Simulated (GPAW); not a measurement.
Mg2Ge (Fm-3m), treated twice.

The database entry behind the starting cell differs from later determinations by our own check (0.1 to 0.3 % short, probably kX units), so it need not match the best structure at ambient conditions.

```
Mg Ge
1.0
     0.00000    3.18900    3.18900
     3.18900    0.00000    3.18900
     3.18900    3.18900    0.00000
Mg Ge
2 1
Cartesian
  1.5945 1.5945 1.5945
  4.7835 4.7835 4.7835
  0.0000 0.0000 0.0000
```

The cell and positions come from the Crystallography Open Database and are kept as given unless a step says otherwise.

The first (GPAW, G0W0 on LDA, PAW, 4×4×4 mesh, 355 bands, screening to 180 eV, Godby-Needs plasmon pole) moved the gap on the mesh from 0.11 eV to 0.44 eV.

Q: What gap does the second give (GPAW, one-shot PBE0 on LDA, PAW, 4×4×4 mesh, static)?

1.13 eV, that is +0.69 eV from the first. A hybrid holds a fixed share of exchange, and no screening is computed.

The 4×4×4 mesh is coarse for this cell, which bears on the long-range parts of exchange and screening.

Measured cost of this study's runs, whether or not they are used above (GPAW, Mg2Ge, 3 atoms, cutoff 450 eV), all on 4 MPI ranks of Intel Xeon Platinum 8559C (Emerald Rapids), shared host:

| run | level | k-mesh | bands | screening cutoff | frequencies | wall time |
| --- | --- | --- | --- | --- | --- | --- |
| SCF | LDA | 6×6×6 | – | – | – | 5.5 s |
| states at fixed density | LDA | 4×4×4 | 775 | – | – | 9.7 s |
| G0W0 | LDA | 4×4×4 | 355 | 180 eV | plasmon pole | 4.2 min |
| hybrid levels | PBE0 on LDA | 4×4×4 | – | – | – | 4.6 s |

Each time is that of one step. Some steps read the files of earlier runs, which need not all be listed here.

[Paths, hosts, dates, memory and timing lines, banners, echoed tables and standing remarks are left out of the program output.]

[Logs are printed without paths, hosts, clocks, repeated set-up lines and the standing remarks that a program may print on its own settings, such as how far it seeks lower states.]

[Runs of the session that timed out or met a known fault of the program may be left out.]

[Hosts, paths, dates, database ids (printed as entryN), source tags and the programs' standing remarks are cut or masked in the printed files.]
